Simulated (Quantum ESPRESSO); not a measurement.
# Angle-resolved view of monolayer H-MoS2, strain +3 %

Aim: the bands that angle-resolved photoemission would see on monolayer H-MoS2, strain +3 %, and the vacuum level.

Calculated with Quantum ESPRESSO 7.5; DFT, PBEsol, plane waves, ultrasoft GBRV pseudopotentials, scalar-relativistic.

Most raw output is cut from this account.

The database entry behind the starting cell differs from later determinations by our own check (about 0.3 % long), so it need not match the best structure at ambient conditions.

### Step 1. The starting structure

It takes space group P6_3/mmc (No. 194, hexagonal). The conventional cell has a = 3.169 Å, b = 3.169 Å, c = 12.324 Å, α = 90.00°, β = 90.00°, γ = 120.00°. Nearest to Mo lie 6 S at 2.41 Å. Nearest to S lie 3 Mo at 2.41 Å. Farther neighbours and most contacts between anions are not listed.

Structure file:

```
CELL_PARAMETERS angstrom
3.16900 0.00000 0.00000
-1.58450 2.74443 0.00000
0.00000 0.00000 12.32400
ATOMIC_POSITIONS crystal
Mo 0.66667 0.33333 0.75000
Mo 0.33333 0.66667 0.25000
S 0.66667 0.33333 0.37700
S 0.33333 0.66667 0.87700
S 0.66667 0.33333 0.12300
S 0.33333 0.66667 0.62300
```

### Step 2. Projected DOS and spectra

projwfc.x splits the states by atom and shell, which the spectra need, since each shell has its own cross section.

File projwfc.in:

```
&projwfc
  prefix = 'pes'
  outdir = './tmp'
  filpdos = 'pes'
  ngauss = 0
  degauss = 0.00735
  DeltaE = 0.05
  Emin = -18.74
  Emax = 23.26
/
```

Run with:

```bash
$ OMP_NUM_THREADS=1 mpirun -n 4 projwfc.x -nk 4 -in projwfc.in > projwfc.out
```

Run time: 1.9 s. Hardware: 4 MPI ranks of Arm Neoverse V1, shared host; 7.9 s of CPU time.

This step gave:

- zero of energy: valence-band maximum
- gap from the DOS mesh: 0.845 eV
- share of occupied states in no projected shell: 0.0072 of the occupied states in the window

Recipe: projected DOS times atomic cross section and asymmetry factor (unpolarised light, 54.7° from the beam), occupied states only, a Lorentzian width of 0.05 eV growing by 0.05 eV per eV of binding energy, and a resolution of 0.2 eV. Curves are cut 10 eV under the photon energy, above any shell that the free atom's threshold puts out of reach, or at the lower edge of the window: 11.2 eV at 21.2 eV, 16.7 eV at 60 eV, 16.7 eV at 1486.7 eV, 16.7 eV at 2150 eV and 16.7 eV at 9251.7 eV. Matrix elements of the solid and inelastic losses aren't modelled, nor non-dipole terms, which matter above 3 keV.

How the area divides among the shells (%):

```csv
shell,21.2 eV,60 eV,1486.7 eV,2150 eV,9251.7 eV
Mo 5s,0.0,0.3,1.0,1.4,5.4
Mo 5p,0.2,0.2,1.0,1.3,2.2
Mo 4d,72.8,35.9,44.2,39.7,15.7
S 3s,0.0,18.4,32.0,38.6,67.9
S 3p,27.0,45.2,21.8,19.0,8.8
```

### Step 3. Relaxation

System of this step: MoS2. The cell holds 3 atoms: 2 S and 1 Mo. Its edges and angles: a = 3.264 Å, b = 3.264 Å, c = 18.130 Å, α = 90.0°, β = 90.0°, γ = 120.0°. It derives from MoS2. How the cell was made: sheets cut from a layered crystal; 1 sheet; biaxial strain (%): 3. Regions: L1, 1 atom (1 S); L2, 1 atom (1 Mo); L3, 1 atom (1 S). Vacuum lies along c.

Levels and vacuum steps follow bond lengths, so the atoms are relaxed first. A dispersion term is on.

File relax.in:

```
&control
  calculation = 'relax'
  prefix = 'pes'
  outdir = './tmp'
  pseudo_dir = './pp'
  tprnfor = .true.
  nstep = 45
  forc_conv_thr = 0.00117
/
&system
  ibrav = 0
  nat = 3
  ntyp = 2
  ecutwfc = 40.0
  ecutrho = 200.0
  occupations = 'smearing'
  nbnd = 21
  smearing = 'fd'
  degauss = 0.00147
  vdw_corr = 'dft-d3'
  dftd3_version = 4
/
&electrons
  conv_thr = 1.8e-08
  mixing_beta = 0.3
  electron_maxstep = 120
  mixing_mode = 'local-TF'
/
&ions
/
ATOMIC_SPECIES
S 32.0600 s_pbesol_v1.4.uspp.F.UPF
Mo 95.9500 mo_pbesol_v1.uspp.F.UPF
CELL_PARAMETERS angstrom
 3.264070000 0.000000000 0.000000000
 -1.632035000 2.826767540 0.000000000
 0.000000000 0.000000000 18.130296000
ATOMIC_POSITIONS crystal
S 0.666666667 0.333333333 0.586327769
Mo 0.333333333 0.666666667 0.500000000
S 0.666666667 0.333333333 0.413672231
K_POINTS automatic
6 6 1 0 0 0
```

Run with:

```bash
$ OMP_NUM_THREADS=1 mpirun -n 4 pw.x -nk 4 -in relax.in > relax.out
```

Run time: 36 s. Hardware: 4 MPI ranks.

Step by step:

```csv
step,energy less that of the first step (eV),largest force (eV/Å)
1,0.0000,0.9040
2,-0.0277,0.5833
3,-0.0441,0.2115
4,-0.0464,0.0088
5,-0.0464,0.0002
```

The atoms that moved most (Å):

```csv
atom,dx,dy,dz,length
S1,0.000,0.000,-0.050,0.050
S3,0.000,0.000,0.050,0.050
```

Final coordinates:

```
CELL_PARAMETERS angstrom
3.26407 0.00000 0.00000
-1.63203 2.82677 0.00000
0.00000 0.00000 18.13030
ATOMIC_POSITIONS crystal
S 0.66667 0.33333 0.58356
Mo 0.33333 0.66667 0.50000
S 0.66667 0.33333 0.41644
```

A gap read on the k-mesh alone can miss the band edges.

Numbers from this step:

```
free energy       : -2552.6071 eV
Fermi energy      : -0.04233 eV
gap on the k-mesh : 0.9440 eV
```

The relaxation ends 15 meV an atom lower, with a largest force of 1.8e-4 eV/Å.

### Step 4. Self-consistent run

The self-consistent run comes first.

File scf.in:

```
&control
  calculation = 'scf'
  prefix = 'pes'
  outdir = './tmp'
  pseudo_dir = './pp'
  tprnfor = .true.
/
&system
  ibrav = 0
  nat = 3
  ntyp = 2
  ecutwfc = 40.0
  ecutrho = 200.0
  occupations = 'smearing'
  nbnd = 21
  smearing = 'fd'
  degauss = 0.00147
/
&electrons
  conv_thr = 1.8e-08
  mixing_beta = 0.3
  electron_maxstep = 120
  mixing_mode = 'local-TF'
/
ATOMIC_SPECIES
S 32.0600 s_pbesol_v1.4.uspp.F.UPF
Mo 95.9500 mo_pbesol_v1.uspp.F.UPF
CELL_PARAMETERS angstrom
 3.264069800 0.000000000 0.000000000
 -1.632034900 2.826766050 0.000000000
 0.000000000 0.000000000 18.130295280
ATOMIC_POSITIONS crystal
S 0.666666670 0.333333330 0.583556310
Mo 0.333333330 0.666666670 0.500000000
S 0.666666670 0.333333330 0.416443690
K_POINTS automatic
12 12 1 0 0 0
```

Run with:

```bash
$ OMP_NUM_THREADS=1 mpirun -n 4 pw.x -nk 4 -in scf.in > scf.out
```

It took 18 s on 4 MPI ranks.

Numbers from this step:

```
free energy       : -2551.9330 eV
Fermi energy      : -0.04266 eV
gap on the k-mesh : 0.9444 eV
```

### Step 5. Planar potential and vacuum level

pp.x writes the bare plus Hartree potential and average.x takes its planar mean, whose flat part in the vacuum is the vacuum level.

File pp.in:

```
&inputpp
  prefix = 'pes'
  outdir = './tmp'
  filplot = 'v.dat'
  plot_num = 11
/
```

File average.in:

```
1
v.dat
1.0
400
3
3.779
```

Run with:

```bash
$ OMP_NUM_THREADS=1 pp.x -in pp.in > pp.out
$ OMP_NUM_THREADS=1 average.x < average.in > average.out
```

The job ended after 1.8 s (1 MPI rank).

Numbers from this step:

* ionisation potential, upper face: 5.749 eV
* upper vacuum level less the lowest empty level (Kohn–Sham affinity): 4.805 eV
* ionisation potential, lower face: 5.749 eV

From the valence-band maximum. The planar mean, electrostatic potential by z:

z (Å), planar mean, electrostatic potential (eV) and a bar from the least value:
```
        0        5.7 ##############################
        1        5.7 ##############################
        2        5.7 ##############################
        3        5.7 ##############################
        4        5.7 ##############################
        5        5.7 ##############################
        6        5.4 ##############################
        7       -2.6 ######################
        8       -8.1 #################
        9      -25.5 
       10       -6.5 ##################
       11       -5.9 ###################
       12        5.2 #############################
       13        5.7 ##############################
       14        5.7 ##############################
       15        5.7 ##############################
       16        5.7 ##############################
       17        5.7 ##############################
       18        5.7 ##############################
```

### Step 6. Bands by layer

The bands are solved at chosen points on the fixed potential, and their plane-wave coefficients give each state's share by layer.

File bands.in:

```
&control
  calculation = 'bands'
  prefix = 'pes'
  outdir = './tmp'
  pseudo_dir = './pp'
  verbosity = 'high'
/
&system
  ibrav = 0
  nat = 3
  ntyp = 2
  ecutwfc = 40.0
  ecutrho = 200.0
  occupations = 'smearing'
  nbnd = 21
  smearing = 'fd'
  degauss = 0.00147
/
&electrons
  conv_thr = 1.8e-08
  mixing_beta = 0.3
  electron_maxstep = 120
  mixing_mode = 'local-TF'
  diago_full_acc = .true.
/
ATOMIC_SPECIES
S 32.0600 s_pbesol_v1.4.uspp.F.UPF
Mo 95.9500 mo_pbesol_v1.uspp.F.UPF
CELL_PARAMETERS angstrom
 3.264069800 0.000000000 0.000000000
 -1.632034900 2.826766050 0.000000000
 0.000000000 0.000000000 18.130295280
ATOMIC_POSITIONS crystal
S 0.666666670 0.333333330 0.583556310
Mo 0.333333330 0.666666670 0.500000000
S 0.666666670 0.333333330 0.416443690
K_POINTS crystal
48
 0.33333333 0.33333333 0.00000000 1
 0.31666667 0.31666667 0.00000000 1
 0.30000000 0.30000000 0.00000000 1
 0.28333333 0.28333333 0.00000000 1
 0.26666667 0.26666667 0.00000000 1
 0.25000000 0.25000000 0.00000000 1
 ! [... 40 more points ...]
 0.36666667 0.26666667 0.00000000 1
 0.35000000 0.30000000 0.00000000 1
```

Run with:

```bash
$ OMP_NUM_THREADS=1 mpirun -n 4 pw.x -nk 4 -in bands.in > bands.out
```

Wall time 20 s (4 MPI ranks); 80 s of CPU time.

A(k,E), total over k along the path and E. Zero: valence-band maximum.

Values in eV⁻¹, 12 rows by 16 columns, each cell a mean:
```
1.60 0.69 0.21 0.70 0.93 0.26 0.29 0.23 0.50 1.04 1.44 1.25 1.15 1.34 1.23 1.69
0.49 1.45 1.87 1.96 2.50 3.69 3.81 3.79 3.40 2.43 1.43 1.06 1.05 1.07 0.97 0.44
0.59 1.02 1.18 1.16 0.77 0.29 0.19 0.22 0.34 0.71 1.12 1.10 1.11 1.06 1.00 0.55
0.53 0.09 0.06 0.08 0.09 0.15 0.25 0.20 0.10 0.07 0.06 0.07 0.07 0.07 0.11 0.55
1.01 0.56 0.13 0.26 0.98 0.99 0.88 0.93 1.01 0.59 0.12 0.15 0.32 0.55 0.88 1.00
0.14 0.84 1.85 1.85 1.10 1.04 0.90 1.03 1.04 1.50 1.86 1.85 1.82 0.85 0.31 0.13
1.06 0.78 0.48 0.96 0.71 1.56 2.28 1.96 1.16 1.10 1.21 1.19 1.02 1.76 1.19 1.06
1.15 1.77 1.62 1.27 2.44 2.26 2.02 2.15 2.24 1.49 1.07 0.88 0.60 0.89 1.83 1.20
1.98 1.35 1.46 1.93 1.13 0.43 0.13 0.19 0.89 1.64 1.88 1.39 1.45 1.25 1.10 1.93
1.27 1.75 1.57 1.04 0.81 0.17 0.09 0.11 0.45 0.96 0.66 0.97 1.12 1.14 1.41 1.26
0.90 0.37 0.26 0.13 0.30 0.91 0.96 0.96 0.64 0.18 0.65 1.00 0.99 1.01 0.74 0.90
0.04 0.03 0.03 0.02 0.02 0.03 0.04 0.04 0.03 0.02 0.03 0.05 0.06 0.05 0.04 0.04
```
Columns: k along the path (Å⁻¹) from 0 to 3.04; rows upwards: E (eV) from -7.23 to 3.71.

A(k,E), top over k along the path and E. Zero: valence-band maximum.

Values in eV⁻¹, 12 rows by 16 columns, each cell a mean:
```
0.31 0.16 0.04 0.18 0.25 0.07 0.08 0.07 0.14 0.28 0.35 0.26 0.23 0.30 0.30 0.33
0.10 0.24 0.33 0.39 0.62 1.03 1.11 1.09 0.91 0.56 0.28 0.13 0.08 0.09 0.12 0.09
0.04 0.08 0.18 0.26 0.19 0.07 0.05 0.06 0.09 0.17 0.21 0.13 0.08 0.07 0.06 0.03
0.03 0.01 0.01 0.02 0.02 0.04 0.06 0.05 0.02 0.02 0.01 0.01 0.01 0.01 0.01 0.03
0.11 0.07 0.02 0.06 0.21 0.22 0.19 0.21 0.22 0.12 0.02 0.03 0.06 0.08 0.11 0.11
0.03 0.16 0.43 0.48 0.34 0.30 0.25 0.29 0.32 0.42 0.44 0.41 0.45 0.18 0.06 0.03
0.32 0.25 0.13 0.22 0.14 0.32 0.47 0.41 0.23 0.21 0.29 0.36 0.32 0.55 0.37 0.32
0.41 0.54 0.45 0.31 0.52 0.36 0.26 0.30 0.43 0.32 0.22 0.19 0.13 0.23 0.57 0.42
0.55 0.38 0.39 0.46 0.20 0.06 0.02 0.03 0.15 0.38 0.51 0.36 0.35 0.32 0.29 0.53
0.36 0.44 0.37 0.23 0.18 0.04 0.02 0.02 0.10 0.21 0.16 0.30 0.35 0.33 0.38 0.36
0.21 0.09 0.06 0.03 0.07 0.21 0.22 0.22 0.14 0.04 0.14 0.25 0.26 0.27 0.20 0.21
0.01 0.01 0.01 0.01 0.01 0.01 0.01 0.01 0.01 0.01 0.01 0.01 0.02 0.01 0.01 0.01
```
Columns: k along the path (Å⁻¹) from 0 to 3.04; rows upwards: E (eV) from -7.23 to 3.71.

A(k,E), middle over k along the path and E. Zero: valence-band maximum.

Values in eV⁻¹, 12 rows by 16 columns, each cell a mean:
```
0.61 0.18 0.05 0.13 0.16 0.05 0.06 0.05 0.09 0.18 0.27 0.24 0.22 0.27 0.31 0.64
0.17 0.63 0.64 0.57 0.65 0.78 0.73 0.76 0.79 0.66 0.45 0.49 0.57 0.62 0.53 0.15
0.29 0.50 0.53 0.43 0.21 0.06 0.03 0.04 0.08 0.23 0.50 0.65 0.74 0.64 0.53 0.28
0.26 0.04 0.02 0.02 0.02 0.03 0.05 0.04 0.02 0.02 0.02 0.03 0.03 0.03 0.05 0.28
0.58 0.30 0.05 0.07 0.24 0.20 0.16 0.18 0.22 0.16 0.03 0.05 0.10 0.23 0.45 0.58
0.05 0.30 0.50 0.38 0.09 0.08 0.08 0.08 0.07 0.22 0.44 0.47 0.37 0.25 0.11 0.05
0.12 0.08 0.07 0.21 0.18 0.25 0.36 0.31 0.22 0.32 0.25 0.14 0.10 0.17 0.12 0.12
0.06 0.18 0.19 0.18 0.48 0.76 0.85 0.84 0.58 0.25 0.16 0.13 0.09 0.10 0.17 0.07
0.40 0.28 0.30 0.39 0.37 0.16 0.05 0.07 0.32 0.36 0.31 0.30 0.33 0.31 0.27 0.39
0.12 0.24 0.27 0.29 0.26 0.06 0.03 0.04 0.15 0.30 0.15 0.09 0.10 0.11 0.16 0.12
0.10 0.05 0.06 0.04 0.10 0.31 0.34 0.33 0.21 0.05 0.16 0.19 0.16 0.15 0.09 0.10
0.01 0.01 0.01 0.01 0.01 0.01 0.01 0.01 0.01 0.01 0.01 0.01 0.01 0.01 0.01 0.01
```
Columns: k along the path (Å⁻¹) from 0 to 3.04; rows upwards: E (eV) from -7.23 to 3.71.

Peaks of A(k,E) at the labelled points: for each region the eleven nearest the zero at most, each over 6 % of that point's highest, and the highest may be left out; weight and spread sum the levels within three half widths or 0.3 eV, so near peaks share levels. Peaks of the spectral function, the first 40 of 75 rows:

```csv
point,weight on,E (eV),A (1/eV),weight near the peak,rms spread of levels (eV)
K,total,-5.59,3.989,1,0
K,total,-4.79,4.137,1,0
K,total,-4.33,4.245,1,0
K,total,-3.89,4.176,1,0
K,total,-3.05,4.054,1,0
K,total,-2.21,4.046,1,0
K,total,-0.45,3.974,1,0
K,total,0.95,3.996,1,0
K,total,2.93,4.909,2,0.074
K,total,3.07,4.952,2,0.074
K,top,-5.59,0.935,0.233,0
K,top,-4.79,1.253,0.305,0
K,top,-4.33,1.138,0.267,0
K,top,-3.89,1.142,0.273,0
K,top,-3.05,1.517,0.377,0
K,top,-2.21,1.191,0.294,0
K,top,-0.45,0.41,0.102,0
K,top,0.95,0.192,0.047,0
K,top,2.93,1.266,0.407,0.067
K,middle,-5.59,0.448,0.112,0
K,middle,-4.79,0.275,0.061,0
K,middle,-4.33,0.658,0.154,0
K,middle,-3.89,1.144,0.282,0
K,middle,-2.21,0.493,0.121,0
K,middle,-0.45,2.367,0.598,0
K,middle,0.95,2.016,0.506,0
K,middle,3.07,2.337,0.741,0.066
Γ,total,-5.81,3.98,1,0
Γ,total,-3.21,7.999,2,0
Γ,total,-2.07,8.215,2,0
Γ,total,-1.75,4.473,1,0
Γ,total,0.01,3.968,1,0
Γ,total,2.27,8.276,2,0
Γ,total,2.65,8.265,2,0
Γ,top,-5.81,0.904,0.227,0
Γ,top,-3.21,1,0.248,0
Γ,top,-2.07,1.596,0.383,0
Γ,top,-1.75,1.297,0.302,0
Γ,top,0.01,0.871,0.219,0
Γ,top,2.27,2.249,0.54,0
```

States with weight above 0.08 nearest the zero at K of the zone, within the window kept, -5.9 to 3.8 eV (levels that the program groups as degenerate share a row):

```csv
E (eV),"weight, total","weight, top","weight, middle"
-5.60,1.00,0.23,0.11
-4.78,1.00,0.30,0.06
-4.32,1.00,0.27,0.15
-3.90,1.00,0.27,0.28
-3.04,1.00,0.38,0.02
-2.21,1.00,0.29,0.12
-0.44,1.00,0.10,0.60
0.94,1.00,0.05,0.51
2.93,1.00,0.29,0.20
3.08,1.00,0.12,0.54
```

States with weight above 0.08 nearest the zero at Γ of the zone, within the window kept, -5.9 to 3.8 eV (levels that the program groups as degenerate share a row):

```csv
E (eV),"weight, total","weight, top","weight, middle"
-5.81,1.00,0.23,0.35
-3.21,2.00,0.25,0.88
-2.08,2.00,0.38,0.33
-1.75,1.00,0.30,0.05
0.00,1.00,0.22,0.19
2.26,2.00,0.54,0.28
2.64,2.00,0.64,0.48
```

States with weight above 0.08 nearest the zero at M of the zone, within the window kept, -5.9 to 3.8 eV (levels that the program groups as degenerate share a row):

```csv
E (eV),"weight, total","weight, top","weight, middle"
-5.95,1.00,0.27,0.16
-4.87,1.00,0.33,0.06
-4.32,1.00,0.25,0.29
-3.61,1.00,0.21,0.14
-1.90,1.00,0.32,0.09
-1.57,1.00,0.30,0.10
-0.92,1.00,0.17,0.34
1.62,1.00,0.06,0.70
2.14,1.00,0.07,0.56
3.47,1.00,0.20,0.18
```

### Step 7. Summary of results

```json
{
  "ionisation potential": "5.75 eV",
  "electron affinity (Kohn–Sham)": "4.80 eV"
}
```

In words: The valence top of monolayer H-MoS2, strain +3 % lies 5.75 eV below the vacuum and the lowest empty level 4.80 eV. The gap on the path is indirect, from Γ to K. The strain counts from the parent's lattice, not from this functional's own. The affinity uses the Kohn–Sham gap, which is too small, so the true affinity is lower and the true ionisation potential usually higher.

[Logs are printed without paths, hosts, clocks, repeated set-up lines and the standing remarks that a program may print on its own settings, such as how far it seeks lower states.]

[Hosts, paths, dates, database ids (printed as entryN), source tags and the programs' standing remarks are cut or masked in the printed files.]

[Maps of the electrostatic potential energy from the unnamed code leave out the sawtooth potential of an applied field or a dipole correction, so their vacuum need not be flat; work functions include it.]
